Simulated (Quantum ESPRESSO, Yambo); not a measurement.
# How the form of the self-energy moves the gap of PbSe (Clausthalite), part 2 of 2

How much does the gap of PbSe (Clausthalite) depend on the approximation to the self-energy?

Quantum ESPRESSO 7.5 and Yambo 5.3.0; PBE and many-body steps on it, plane waves. Known limits of the many-body steps: not at the basis limit; model gap, bands may invert with spin-orbit coupling; no spin-orbit coupling; coarse k mesh.

So far. Step 2 (Empty states on the mesh, 4×4×4 mesh, 391 bands): On this mesh the gap is 0.298 eV. Step 4 (G0W0, Godby-Needs plasmon pole): The gap on the mesh goes from 0.30 eV to 0.38 eV, a correction of +0.08 eV.

## Step 5: One-shot COHSEX

This step: one-shot COHSEX on PBE, plane waves, norm-conserving pseudopotentials.

File gw4.in:

```
HF_and_locXC
gw0
dyson
cohsex
em1s
rim_cut
RandQpts= 1000000
RandGvec= 1 RL
EXXRLvcs= 104 Ry
VXCRLvcs= 416 Ry
Chimod= "HARTREE"
% BndsRnXs
 1 | 173 |
%
NGsBlkXs= 15.5 Ry
% LongDrXs
 1 | 1 | 1 |
%
% GbndRnge
 1 | 173 |
%
DysSolver= "n"
ExtendOut
% QPkrange
 3 | 3 | 22 | 25 |
 1 | 1 | 22 | 25 |
%
```

Started as:

```
$ OMP_NUM_THREADS=1 mpirun -n 8 yambo -F gw4.in -J gw4 -C gw4 > gw4.log
```

Log:

```text
 Yambo, version 5.3.0

 [02] CORE Variables Setup
 =========================

  [... cell, symmetries and grids as in the set-up ...]

  [02.05] Energies & Occupations
  ==============================

  [X] === General ===
  [X] Electronic Temperature                        :  0.000000  0.000000 [eV K]
  [X] Bosonic    Temperature                        :  0.000000  0.000000 [eV K]
  [X] Finite Temperature mode                       : no
  [X] El. density                                   :  0.80221E+24 [cm-3]
  [X] Fermi Level                                   :  10.89615 [eV]

  [X] === Gaps and Widths ===
  [X] Conduction Band Min                           :  0.297510 [eV]
  [X] Valence Band Max                              :  0.000000 [eV]
  [X] Filled Bands                                  :  23
  [X] Empty Bands                                   :    24   391
  [X] Direct Gap                                    :  0.297510 [eV]
  [X] Direct Gap localized at k                     :  3
  [X] Indirect Gap                                  :  0.297510 [eV]
  [X] Indirect Gap between kpts                     :  3  3
  [X] Last valence band width                       :  3.231584 [eV]
  [X] 1st conduction band width                     :  4.417137 [eV]

 [03] Transferred momenta grid and indexing
 ==========================================

 IBZ Q-points                                      :   8
 BZ  Q-points                                      :   64

 K/Q-points units:
 rlu = crystal or reduced units; cc = cartesian coordinates; iku = interal k-units

 Q [1]          [rlu]:  0.000000  0.000000  0.000000
 Q [2]          [rlu]: -0.51579E-17 -0.51579E-17  0.25000
 Q [3]          [rlu]:  0.10316E-16  0.10316E-16 -0.50000
[...]
[xc] Functional : Perdew, Burke & Ernzerhof(X)+Perdew, Burke & Ernzerhof(C)
 [xc] LIBXC used to calculate xc functional
  PP Number of Atomic Species                      :  2
  NLCC RL compoments                               :   55369
  PP Number of Atomic Species                      :  2
  NLCC RL compoments                               :   55369

 [xc] E_xc :  -41.15684 [Ha]
      E_xc :  -82.31367 [Ry]

  Local XC kind (lXC) : Perdew, Burke & Ernzerhof(X)+Perdew, Burke & Ernzerhof(C)
  Non-Local XC kind (nlXC) : Hartree-Fock

  Corrections @ K [1] :  [eV]
 <22|nlXC|22> = -15.88479  0.60946E-18 <22|lXC|22> = -13.40212 -0.18882E-15
 <23|nlXC|23> = -15.88490 -0.10745E-16 <23|lXC|23> = -13.40212 -0.25266E-20
 <24|nlXC|24> = -7.263896 -0.16604E-17 <24|lXC|24> = -12.07267  0.37764E-15
[...]
Corrections @ K [3] :  [eV]
[...]
<24|nlXC|24> = -7.331937 -0.61497E-17 <24|lXC|24> = -10.42884  0.47209E-16
 <25|nlXC|25> = -7.403920  0.66311E-17 <25|lXC|25> = -10.87734  0.47109E-16

 [08] Dyson equation: Newton solver
 ==================================

 [Newton] Sc step       :  0.100000 [eV]
 [Newton] Sc steps      :  1

  [08.01] G0W0 (COHSEX)
  =====================

  [  GW  ] Bands range     :   1  25

  QP @ state[ 1 ] K range:  1  1
  QP @ state[ 1 ] b range:  22  25
  QP @ state[ 2 ] K range:  3  3
  QP @ state[ 2 ] b range:  22  25

   Sc Empty Bands                                   : no
   Sc bands terminator                              : no
   Sx RL components                                 :   6975

   QP @ state[ 1 ] K range                          :  1  1
   QP @ state[ 1 ] b range                          :  22  25
   QP @ state[ 2 ] K range                          :  3  3
   QP @ state[ 2 ] b range                          :  22  25
   GF WF`s kind                                     : Perdew, Burke & Ernzerhof(X)+Perdew, Burke & Ernzerhof(C)
   Xs energies kind                                 : Perdew, Burke & Ernzerhof(X)+Perdew, Burke & Ernzerhof(C)
   Xs WF`s kind                                     : Perdew, Burke & Ernzerhof(X)+Perdew, Burke & Ernzerhof(C)

 [11] Game Over & Game summary
```

Numbers from this step:

```yaml
quasiparticle_gap_on_the_points_computed: 0.9304 eV
starting_gap_on_the_mesh: 0.2975 eV
k_of_the_valence_top: 0, 0, -0.5
k_of_the_conduction_bottom: 0, 0, -0.5
least_direct_quasiparticle_gap_on_the_computed_points: 0.9304 eV
z_at_the_valence_top: 1
z_at_the_conduction_bottom: 1
```

Against G0W0 in Yambo (4×4×4 mesh, 173 bands, screening to 210.9 eV, Godby-Needs plasmon pole), the gap moves by +0.550 eV.

## Step 6: One-shot Hartree-Fock

This step: one-shot Hartree-Fock on PBE, plane waves, norm-conserving pseudopotentials.

File gw5.in:

```
HF_and_locXC
rim_cut
RandQpts= 1000000
RandGvec= 1 RL
EXXRLvcs= 104 Ry
VXCRLvcs= 416 Ry
% QPkrange
 3 | 3 | 22 | 25 |
 1 | 1 | 22 | 25 |
%
```

Started as:

```
$ OMP_NUM_THREADS=1 mpirun -n 8 yambo -F gw5.in -J gw5 -C gw5 > gw5.log
```

Log:

```text
 Yambo, version 5.3.0

 [02] CORE Variables Setup
 =========================

  [... cell, symmetries and grids as in the set-up ...]

  [02.05] Energies & Occupations
  ==============================

  [X] === General ===
  [X] Electronic Temperature                        :  0.000000  0.000000 [eV K]
  [X] Bosonic    Temperature                        :  0.000000  0.000000 [eV K]
  [X] Finite Temperature mode                       : no
  [X] El. density                                   :  0.80221E+24 [cm-3]
[...]
[xc] E_xc :  -41.15684 [Ha]
      E_xc :  -82.31367 [Ry]

  Local XC kind (lXC) : Perdew, Burke & Ernzerhof(X)+Perdew, Burke & Ernzerhof(C)
  Non-Local XC kind (nlXC) : Hartree-Fock

  Corrections @ K [1] :  [eV]
 <22|nlXC|22> = -15.88479  0.60946E-18 <22|lXC|22> = -13.40212 -0.18882E-15
 <23|nlXC|23> = -15.88490 -0.10745E-16 <23|lXC|23> = -13.40212 -0.25266E-20
 <24|nlXC|24> = -7.263896 -0.16604E-17 <24|lXC|24> = -12.07267  0.37764E-15
[...]
Corrections @ K [3] :  [eV]
[...]
<24|nlXC|24> = -7.331937 -0.61497E-17 <24|lXC|24> = -10.42884  0.47209E-16
 <25|nlXC|25> = -7.403920  0.66311E-17 <25|lXC|25> = -10.87734  0.47109E-16

 [08] Game Over & Game summary
```

Numbers from this step:

* quasiparticle gap on the mesh: 4.358 eV
* starting gap on the mesh: 0.2975 eV
* k of the valence top: 0, 0, -0.5
* k of the conduction bottom: 0, 0, -0.5
* least direct quasiparticle gap on the computed points: 4.358 eV

Against G0W0 in Yambo (4×4×4 mesh, 173 bands, screening to 210.9 eV, Godby-Needs plasmon pole), the gap moves by +3.978 eV.

## Step 7: The runs together

```tsv
run	mesh	bands	screening cutoff (eV)	DFT gap (eV)	gap on the mesh (eV)	direct (eV)
G0W0, Godby-Needs plasmon pole	4×4×4	173	210.9	0.298	0.380	0.380
one-shot COHSEX	4×4×4	173	210.9	0.298	0.930	0.930
one-shot Hartree-Fock	4×4×4	-	-	0.298	4.358	4.358
```

## Step 8: Results

| Property | Result |
| --- | --- |
| G0W0, Godby-Needs plasmon pole | 0.380 eV |
| one-shot COHSEX | 0.930 eV |
| one-shot Hartree-Fock | 4.358 eV |
| known limits | not at the basis limit; model gap, bands may invert with spin-orbit coupling; no spin-orbit coupling; coarse k mesh |

What this shows: One-shot COHSEX: +0.550 eV against G0W0, Godby-Needs plasmon pole. One-shot Hartree-Fock: +3.978 eV against G0W0, Godby-Needs plasmon pole. Bare exchange alone opens the gap to 4.36 eV; against G0W0, correlation takes back 3.98 eV. Static COHSEX lies above G0W0: it lacks the factor Z and overstates the Coulomb hole of the filled states. Bands and cutoff are finite, so the gap is not at the basis limit. The miss can reach some tenths of an eV and take either sign; the mesh is an error of its own. The 4×4×4 mesh is coarse for this cell, which bears on the long-range parts of exchange and screening. Where an edge is built on 6p states of lead, bismuth or thallium, scalar-relativistic gaps usually stand too wide, by a few tenths to over one eV. With atoms this heavy and so narrow a gap, spin-orbit coupling can invert the bands. These scalar-relativistic gaps are then model values, not to be set against experiment, and a spin-orbit change taken from DFT can't simply be added.

[Paths, hosts, dates, memory and timing lines, banners, echoed tables and standing remarks are left out of the program output.]

[Logs are printed without paths, hosts, clocks, repeated set-up lines and the standing remarks that a program may print on its own settings, such as how far it seeks lower states.]

[Runs of the session that timed out or met a known fault of the program may be left out.]

[Hosts, paths, dates, database ids (printed as entryN), source tags and the programs' standing remarks are cut or masked in the printed files.]
